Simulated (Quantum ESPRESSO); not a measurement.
**Magnetic state of BaMn2As2 from several starts**

Aim: find out which collinear order of BaMn2As2 costs least.

Program: Quantum ESPRESSO 7.5. Level of theory: PBEsol; plane waves with GBRV 1.5 PBEsol potentials, no spin-orbit coupling. Results are calculated unless marked as measured.

Experimental background.

For BaMn2As2 (literature sample), “Short- and long-range magnetic order in LaMnAsO” (2015, arxiv:1512.07085) quotes earlier work: moment (ordered moment per Mn at low temperature) 3.88 ± 0.04 μB [literature value in a comparison table; exact low temperature not stated].

### 1. The structure

It takes space group I4/mmm (No. 139, tetragonal). The conventional cell has a = 4.264 Å, b = 4.264 Å, c = 13.381 Å, α = 90.00°, β = 90.00°, γ = 90.00°. Nearest to Ba lie 8 As at 3.54 Å. Nearest to Mn lie 4 As at 2.61 Å. Nearest to As lie 4 Mn at 2.61 Å and 4 Ba at 3.54 Å. Farther neighbours are not listed.

The cell comes from Materials Project 2023-11-01, a database of computed structures, and need not be the stable phase.

### 2. Run 1, typed as ferro ++

The signs are those of the starting moments on the seeded atoms, the atoms that are given a moment.

Contents of pw.in:

```
&CONTROL
  calculation = 'scf'
  prefix = 'pwscf'
  outdir = './tmp'
  pseudo_dir = './pseudo'
  disk_io = 'nowf'
/
&SYSTEM
  ibrav = 0
  celldm(1) = 8
  nat = 5
  ntyp = 3
  ecutwfc = 40
  ecutrho = 280
  nbnd = 38
  occupations = 'smearing'
  smearing = 'fd'
  degauss = 0.00734986
  nspin = 2
  starting_magnetization(1) = 0
  starting_magnetization(2) = 0.2333
  starting_magnetization(3) = 0
/
&ELECTRONS
  conv_thr = 1d-08
  electron_maxstep = 150
  mixing_beta = 0.3
/
ATOMIC_SPECIES
Ba    137.3270 ba_pbesol_v1.uspp.F.UPF
Mn     54.9380 mn_pbesol_v1.5.uspp.F.UPF
As     74.9216 as_pbesol_v1.uspp.F.UPF
CELL_PARAMETERS alat
  -0.5035741596993    0.5035741596993    1.5803981602362
   0.5035741596993   -0.5035741596993    1.5803981602362
   0.5035741596993    0.5035741596993   -1.5803981602362
ATOMIC_POSITIONS crystal
Ba      0.0000000000    0.0000000000    0.0000000000
Mn      0.7500000000    0.2500000000    0.5000000000
Mn      0.2500000000    0.7500000000    0.5000000000
As      0.6380767200    0.6380767200    0.0000000000
As      0.3619232800    0.3619232800    0.0000000000
K_POINTS automatic
8 8 8 0 0 0
```

The run is started by

```bash
$ OMP_NUM_THREADS=1 mpirun -n 4 pw.x -nk 4 -in pw.in > pw.out
```

Output:

```text
Program PWSCF v.7.5 starts

     Message from routine setup:
     using ibrav=0 with symmetry is DISCOURAGED, use correct ibrav instead

     K-points division:     npool     =       4
     Subspace diagonalization in iterative solution of the eigenvalue problem:

     G-vector sticks info
     --------------------
     sticks:   dense  smooth     PW     G-vecs:    dense   smooth      PW
     Sum        3205    1821    643                64911    28015    5807

     Using Slab Decomposition

     bravais-lattice index     =            0
     lattice parameter (alat)  =       8.0000  a.u.
     unit-cell volume          =     820.7735 (a.u.)^3
     number of atoms/cell      =            5
     number of atomic types    =            3
     number of electrons       =        50.00
     number of Kohn-Sham states=           38
     kinetic-energy cutoff     =      40.0000  Ry
     charge density cutoff     =     280.0000  Ry
     scf convergence threshold =      1.0E-08
     mixing beta               =       0.3000
     number of iterations used =            8  plain     mixing
     Exchange-correlation= SLA  PW   PSX  PSC
                           (   1   4  10   8   0   0   0)

     celldm(1)=   8.000000  celldm(2)=   0.000000  celldm(3)=   0.000000
     celldm(4)=   0.000000  celldm(5)=   0.000000  celldm(6)=   0.000000

     crystal axes: (cart. coord. in units of alat)
               a(1) = (  -0.503574   0.503574   1.580398 )
               a(2) = (   0.503574  -0.503574   1.580398 )
               a(3) = (   0.503574   0.503574  -1.580398 )

     reciprocal axes: (cart. coord. in units 2 pi/alat)
               b(1) = ( -0.000000  0.992902  0.316376 )
               b(2) = (  0.992902 -0.000000  0.316376 )
               b(3) = (  0.992902  0.992902  0.000000 )

     PseudoPot. # 1 for Ba read from file:
     ba_pbesol_v1.uspp.F.UPF
     Pseudo is Ultrasoft + core correction, Zval = 10.0
     Generated by new atomic code, or converted to UPF format
     Using radial grid of  907 points,  7 beta functions with:
                l(1) =   0
                l(2) =   0
                l(3) =   1
                l(4) =   1
                l(5) =   2
                l(6) =   2
                l(7) =   3
     Q(r) pseudized with  6 coefficients,  rinner =    1.700   1.700   1.700
                                                       1.700   1.700   1.700
                                                       1.700

     PseudoPot. # 2 for Mn read from file:
     mn_pbesol_v1.5.uspp.F.UPF
     Pseudo is Ultrasoft + core correction, Zval = 15.0
     Generated by new atomic code, or converted to UPF format
     Using radial grid of  859 points,  6 beta functions with:
                l(1) =   0
                l(2) =   0
                l(3) =   1
                l(4) =   1
                l(5) =   2
                l(6) =   2
     Q(r) pseudized with  8 coefficients,  rinner =    0.950   0.950   0.950
                                                       0.950   0.950

     PseudoPot. # 3 for As read from file:
     as_pbesol_v1.uspp.F.UPF
     Pseudo is Ultrasoft + core correction, Zval =  5.0
     Generated by new atomic code, or converted to UPF format
     Using radial grid of  875 points,  6 beta functions with:
                l(1) =   0
                l(2) =   0
                l(3) =   1
                l(4) =   1
                l(5) =   2
                l(6) =   2
     Q(r) pseudized with  8 coefficients,  rinner =    1.300   1.300   1.300
                                                       1.300   1.300

     atomic species   valence    mass     pseudopotential
     Ba               10.00   137.32700     Ba( 1.00)
     Mn               15.00    54.93800     Mn( 1.00)
     As                5.00    74.92160     As( 1.00)

     Starting magnetic structure
     atomic species   magnetization
     Ba              0.000
     Mn              0.233
     As              0.000

     16 Sym. Ops., with inversion, found

   Cartesian axes

     site n.     atom                  positions (alat units)
         1        Ba     tau(   1) = (   0.0000000   0.0000000   0.0000000  )
         2        Mn     tau(   2) = (   0.0000000   0.5035742   0.7901991  )
         3        Mn     tau(   3) = (   0.5035742   0.0000000   0.7901991  )
         4        As     tau(   4) = (  -0.0000000   0.0000000   2.0168305  )
         5        As     tau(   5) = (  -0.0000000  -0.0000000   1.1439658  )

     number of k points=    59  Fermi-Dirac smearing, width (Ry)=  0.0073
                       cart. coord. in units 2pi/alat
        k(    1) = (   0.0000000   0.0000000   0.0000000), wk =   0.0019531
        k(    2) = (   0.1241128   0.1241128   0.0000000), wk =   0.0078125
        k(    3) = (   0.2482256   0.2482256   0.0000000), wk =   0.0078125
        k(    4) = (   0.3723384   0.3723384   0.0000000), wk =   0.0078125
        k(    5) = (  -0.4964512  -0.4964512   0.0000000), wk =   0.0039062
        [... 54 further k-points ...]

     Dense  grid:    64911 G-vectors     FFT dimensions: (  75,  75,  75)

     Smooth grid:    28015 G-vectors     FFT dimensions: (  60,  60,  60)

     Check: negative core charge=   -0.000019
     Generating pointlists ...
     new r_m :   0.3445 (alat units)  2.7563 (a.u.) for type    1
     new r_m :   0.2539 (alat units)  2.0309 (a.u.) for type    2
     new r_m :   0.2539 (alat units)  2.0309 (a.u.) for type    3

     Initial potential from superposition of free atoms

     starting charge      48.9856, renormalised to      50.0000

     negative rho (up, down):  4.925E-02 4.927E-02
     Starting wfcs are   47 randomized atomic wfcs

     Self-consistent Calculation

     iteration #  1     ecut=    40.00 Ry     beta= 0.30
     Davidson diagonalization with overlap
     ethr =  1.00E-02,  avg # of iterations =  2.9

     negative rho (up, down):  4.741E-02 4.746E-02

     total energy              =    -572.02000257 Ry
     estimated scf accuracy    <       1.47284148 Ry

     total magnetization       =     6.38 Bohr mag/cell
     absolute magnetization    =     6.67 Bohr mag/cell

     iteration #  2     ecut=    40.00 Ry     beta= 0.30
     Davidson diagonalization with overlap
     ethr =  2.95E-03,  avg # of iterations =  2.4

     negative rho (up, down):  4.704E-02 4.711E-02

     total energy              =    -572.07021018 Ry
     estimated scf accuracy    <       3.04787368 Ry

     total magnetization       =     4.95 Bohr mag/cell
     absolute magnetization    =     5.76 Bohr mag/cell

     iteration #  3     ecut=    40.00 Ry     beta= 0.30
     Davidson diagonalization with overlap
     ethr =  2.95E-03,  avg # of iterations =  1.4

     negative rho (up, down):  4.586E-02 4.606E-02

     total energy              =    -572.42561276 Ry
     estimated scf accuracy    <       0.09500682 Ry

     total magnetization       =     7.24 Bohr mag/cell
     absolute magnetization    =     7.52 Bohr mag/cell

     [... further iterations left out ...]

     iteration # 10     ecut=    40.00 Ry     beta= 0.30
     Davidson diagonalization with overlap
     ethr =  2.09E-08,  avg # of iterations =  4.5

     negative rho (up, down):  4.399E-02 4.470E-02

     total energy              =    -572.44413167 Ry
     estimated scf accuracy    <       0.00000280 Ry

     total magnetization       =     7.86 Bohr mag/cell
     absolute magnetization    =     8.23 Bohr mag/cell

     iteration # 11     ecut=    40.00 Ry     beta= 0.30
     Davidson diagonalization with overlap
     ethr =  5.60E-09,  avg # of iterations =  3.7

     negative rho (up, down):  4.399E-02 4.471E-02

     total energy              =    -572.44413493 Ry
     estimated scf accuracy    <       0.00000123 Ry

     total magnetization       =     7.85 Bohr mag/cell
     absolute magnetization    =     8.22 Bohr mag/cell

     iteration # 12     ecut=    40.00 Ry     beta= 0.30
     Davidson diagonalization with overlap
     ethr =  2.46E-09,  avg # of iterations =  2.5

     negative rho (up, down):  4.399E-02 4.471E-02

     total energy              =    -572.44413552 Ry
     estimated scf accuracy    <       0.00000006 Ry

     total magnetization       =     7.85 Bohr mag/cell
     absolute magnetization    =     8.22 Bohr mag/cell

     iteration # 13     ecut=    40.00 Ry     beta= 0.30
     Davidson diagonalization with overlap
     ethr =  1.16E-10,  avg # of iterations =  4.6

     negative rho (up, down):  4.399E-02 4.471E-02

     Magnetic moment per site  (integrated on atomic sphere of radius R)
     atom   1 (R=0.345)  charge=  8.0186  magn=  0.0512
     atom   2 (R=0.254)  charge= 13.3058  magn=  3.6262
     atom   3 (R=0.254)  charge= 13.3058  magn=  3.6262
     atom   4 (R=0.254)  charge=  3.0545  magn= -0.0608
     atom   5 (R=0.254)  charge=  3.0545  magn= -0.0608

     End of self-consistent calculation

     Number of k-points >= 100: set verbosity='high' to print the bands.

     the Fermi energy is     9.0440 ev

!    total energy              =    -572.44413559 Ry
     estimated scf accuracy    <          7.3E-09 Ry
     smearing contrib. (-TS)   =      -0.01102488 Ry
     internal energy E=F+TS    =    -572.43311071 Ry

     The total energy is F=E-TS. E is the sum of the following terms:
     one-electron contribution =    -374.28177733 Ry
     hartree contribution      =     203.59145185 Ry
     xc contribution           =    -142.86730100 Ry
     ewald contribution        =    -258.87548423 Ry

     total magnetization       =     7.85 Bohr mag/cell
     absolute magnetization    =     8.22 Bohr mag/cell

     convergence has been achieved in  13 iterations

=------------------------------------------------------------------------------=
   JOB DONE.
=------------------------------------------------------------------------------=
```

It took 3.9 min on 4 MPI ranks of Arm Neoverse V1, shared host; peak memory 1.1 GiB; 16 min of CPU time.

Spin moment in the atom's sphere by atom:

| atom | spin moment in the atom's sphere (μB) |
| --- | --- |
| Ba1 | 0.05 |
| Mn2 | 3.63 |
| Mn3 | 3.63 |
| As4 | -0.06 |
| As5 | -0.06 |

This step gave:

| Quantity | Value |
| --- | --- |
| smearing term TS | 0.1500 eV |
| magnetization | 7.85 μB |
| absolute magnetization | 8.22 μB |
| final state | ferromagnetic |

### 3. Run 2, typed as antiferro +−

pw.in: that of step 2 with these lines changed.

```diff
@@ -11,6 +11,6 @@
   nat = 5
-  ntyp = 3
+  ntyp = 4
   ecutwfc = 40
   ecutrho = 280
-  nbnd = 38
+  nbnd = 34
   occupations = 'smearing'
@@ -21,3 +21,4 @@
   starting_magnetization(2) = 0.2333
-  starting_magnetization(3) = 0
+  starting_magnetization(3) = -0.2333
+  starting_magnetization(4) = 0
 /
@@ -30,3 +31,4 @@
 Ba    137.3270 ba_pbesol_v1.uspp.F.UPF
-Mn     54.9380 mn_pbesol_v1.5.uspp.F.UPF
+Mn1    54.9380 mn_pbesol_v1.5.uspp.F.UPF
+Mn2    54.9380 mn_pbesol_v1.5.uspp.F.UPF
 As     74.9216 as_pbesol_v1.uspp.F.UPF
@@ -38,4 +40,4 @@
 Ba      0.0000000000    0.0000000000    0.0000000000
-Mn      0.7500000000    0.2500000000    0.5000000000
-Mn      0.2500000000    0.7500000000    0.5000000000
+Mn1     0.7500000000    0.2500000000    0.5000000000
+Mn2     0.2500000000    0.7500000000    0.5000000000
 As      0.6380767200    0.6380767200    0.0000000000
```

Output:

```text
[banner, memory and clock lines left out]
Program PWSCF v.7.5 starts

     Message from routine setup:
     using ibrav=0 with symmetry is DISCOURAGED, use correct ibrav instead

     bravais-lattice index     =            0
     lattice parameter (alat)  =       8.0000  a.u.
     unit-cell volume          =     820.7735 (a.u.)^3
     number of atoms/cell      =            5
     number of atomic types    =            4
     number of electrons       =        50.00
     number of Kohn-Sham states=           34
     kinetic-energy cutoff     =      40.0000  Ry
     charge density cutoff     =     280.0000  Ry
     scf convergence threshold =      1.0E-08
     mixing beta               =       0.3000
     number of iterations used =            8  plain     mixing
     Exchange-correlation= SLA  PW   PSX  PSC
                           (   1   4  10   8   0   0   0)

     celldm(1)=   8.000000  celldm(2)=   0.000000  celldm(3)=   0.000000
     celldm(4)=   0.000000  celldm(5)=   0.000000  celldm(6)=   0.000000

     crystal axes: (cart. coord. in units of alat)
               a(1) = (  -0.503574   0.503574   1.580398 )
               a(2) = (   0.503574  -0.503574   1.580398 )
               a(3) = (   0.503574   0.503574  -1.580398 )

     reciprocal axes: (cart. coord. in units 2 pi/alat)
               b(1) = ( -0.000000  0.992902  0.316376 )
               b(2) = (  0.992902 -0.000000  0.316376 )
               b(3) = (  0.992902  0.992902  0.000000 )

     PseudoPot. # 1 for Ba read from file:
     ba_pbesol_v1.uspp.F.UPF
     Pseudo is Ultrasoft + core correction, Zval = 10.0

     PseudoPot. # 2 for Mn read from file:
     mn_pbesol_v1.5.uspp.F.UPF
     Pseudo is Ultrasoft + core correction, Zval = 15.0

     PseudoPot. # 3 for Mn read from file:
     mn_pbesol_v1.5.uspp.F.UPF
     Pseudo is Ultrasoft + core correction, Zval = 15.0

     PseudoPot. # 4 for As read from file:
     as_pbesol_v1.uspp.F.UPF
     Pseudo is Ultrasoft + core correction, Zval =  5.0

     atomic species   valence    mass     pseudopotential
     Ba               10.00   137.32700     Ba( 1.00)
     Mn1              15.00    54.93800     Mn( 1.00)
     Mn2              15.00    54.93800     Mn( 1.00)
     As                5.00    74.92160     As( 1.00)

     Starting magnetic structure
     atomic species   magnetization
     Ba              0.000
     Mn1             0.233
     Mn2            -0.233
     As              0.000

      8 Sym. Ops. (no inversion) found

   Cartesian axes

     site n.     atom                  positions (alat units)
         1        Ba     tau(   1) = (   0.0000000   0.0000000   0.0000000  )
         2        Mn1    tau(   2) = (   0.0000000   0.5035742   0.7901991  )
         3        Mn2    tau(   3) = (   0.5035742   0.0000000   0.7901991  )
         4        As     tau(   4) = (  -0.0000000   0.0000000   2.0168305  )
         5        As     tau(   5) = (  -0.0000000  -0.0000000   1.1439658  )

     number of k points=    59  Fermi-Dirac smearing, width (Ry)=  0.0073
                       cart. coord. in units 2pi/alat
        k(    1) = (   0.0000000   0.0000000   0.0000000), wk =   0.0019531
        k(    2) = (   0.1241128   0.1241128   0.0000000), wk =   0.0078125
        k(    3) = (   0.2482256   0.2482256   0.0000000), wk =   0.0078125
        k(    4) = (   0.3723384   0.3723384   0.0000000), wk =   0.0078125
        k(    5) = (  -0.4964512  -0.4964512   0.0000000), wk =   0.0039062
        [... 54 further k-points ...]

     Dense  grid:    64911 G-vectors     FFT dimensions: (  75,  75,  75)

     Smooth grid:    28015 G-vectors     FFT dimensions: (  60,  60,  60)

     Check: negative core charge=   -0.000019
     Generating pointlists ...
     new r_m :   0.3445 (alat units)  2.7563 (a.u.) for type    1
     new r_m :   0.2539 (alat units)  2.0309 (a.u.) for type    2
     new r_m :   0.2539 (alat units)  2.0309 (a.u.) for type    3
     new r_m :   0.2539 (alat units)  2.0309 (a.u.) for type    4

     Initial potential from superposition of free atoms

     starting charge      48.9856, renormalised to      50.0000

     negative rho (up, down):  4.926E-02 4.926E-02
     Starting wfcs are   47 randomized atomic wfcs

     Self-consistent Calculation

     iteration #  1     ecut=    40.00 Ry     beta= 0.30
     Davidson diagonalization with overlap
     ethr =  1.00E-02,  avg # of iterations =  2.0

     negative rho (up, down):  4.754E-02 4.754E-02

     total energy              =    -572.14092020 Ry
     estimated scf accuracy    <       1.34046408 Ry

     total magnetization       =     0.00 Bohr mag/cell
     absolute magnetization    =     7.40 Bohr mag/cell

     iteration #  2     ecut=    40.00 Ry     beta= 0.30
     Davidson diagonalization with overlap
     ethr =  2.68E-03,  avg # of iterations =  2.9

     negative rho (up, down):  4.713E-02 4.713E-02

     total energy              =    -572.22114980 Ry
     estimated scf accuracy    <       1.89009867 Ry

     total magnetization       =    -0.00 Bohr mag/cell
     absolute magnetization    =     6.35 Bohr mag/cell

     [... further iterations left out ...]

     iteration # 15     ecut=    40.00 Ry     beta= 0.30
     Davidson diagonalization with overlap
     ethr =  2.87E-10,  avg # of iterations =  2.1

     negative rho (up, down):  4.446E-02 4.446E-02

     total energy              =    -572.49545480 Ry
     estimated scf accuracy    <       0.00000002 Ry

     total magnetization       =    -0.00 Bohr mag/cell
     absolute magnetization    =     8.25 Bohr mag/cell

     iteration # 16     ecut=    40.00 Ry     beta= 0.30
     Davidson diagonalization with overlap
     ethr =  3.18E-11,  avg # of iterations =  2.5

     negative rho (up, down):  4.446E-02 4.446E-02

     Magnetic moment per site  (integrated on atomic sphere of radius R)
     atom   1 (R=0.345)  charge=  8.0009  magn= -0.0000
     atom   2 (R=0.254)  charge= 13.2953  magn=  3.6929
     atom   3 (R=0.254)  charge= 13.2953  magn= -3.6929
     atom   4 (R=0.254)  charge=  3.0730  magn= -0.0000
     atom   5 (R=0.254)  charge=  3.0730  magn= -0.0000

     End of self-consistent calculation

     Number of k-points >= 100: set verbosity='high' to print the bands.

     the Fermi energy is     9.0973 ev

!    total energy              =    -572.49545480 Ry
     estimated scf accuracy    <          1.1E-09 Ry
     smearing contrib. (-TS)   =      -0.00136979 Ry
     internal energy E=F+TS    =    -572.49408501 Ry

     The total energy is F=E-TS. E is the sum of the following terms:
     one-electron contribution =    -374.15709446 Ry
     hartree contribution      =     203.42160524 Ry
     xc contribution           =    -142.88311157 Ry
     ewald contribution        =    -258.87548423 Ry

     total magnetization       =    -0.00 Bohr mag/cell
     absolute magnetization    =     8.25 Bohr mag/cell

     convergence has been achieved in  16 iterations
```

The job ended after 4.2 min (4 MPI ranks; peak memory 1.1 GiB).

Spin moment in the atom's sphere by atom:

| atom | spin moment in the atom's sphere (μB) |
| --- | --- |
| Ba1 | 0.00 |
| Mn2 | 3.69 |
| Mn3 | -3.69 |
| As4 | 0.00 |
| As5 | 0.00 |

This step gave:

```
smearing term TS       : 0.01864 eV
magnetization          : 0 μB
absolute magnetization : 8.25 μB
final state            : antiferromagnetic
```

(Continued in part 2 of 2.)

[Logs and program files are shortened in this print: banners, set-up blocks, solver, clock and traceback lines can be left out without a mark of their own.]

[Logs are printed without paths, hosts, clocks, repeated set-up lines and the standing remarks that a program may print on its own settings, such as how far it seeks lower states.]

[Hosts, paths, dates, database ids (printed as entryN), source tags and the programs' standing remarks are cut or masked in the printed files.]

[Where a cell is said to come from a database of computed structures, the database is the Materials Project.]
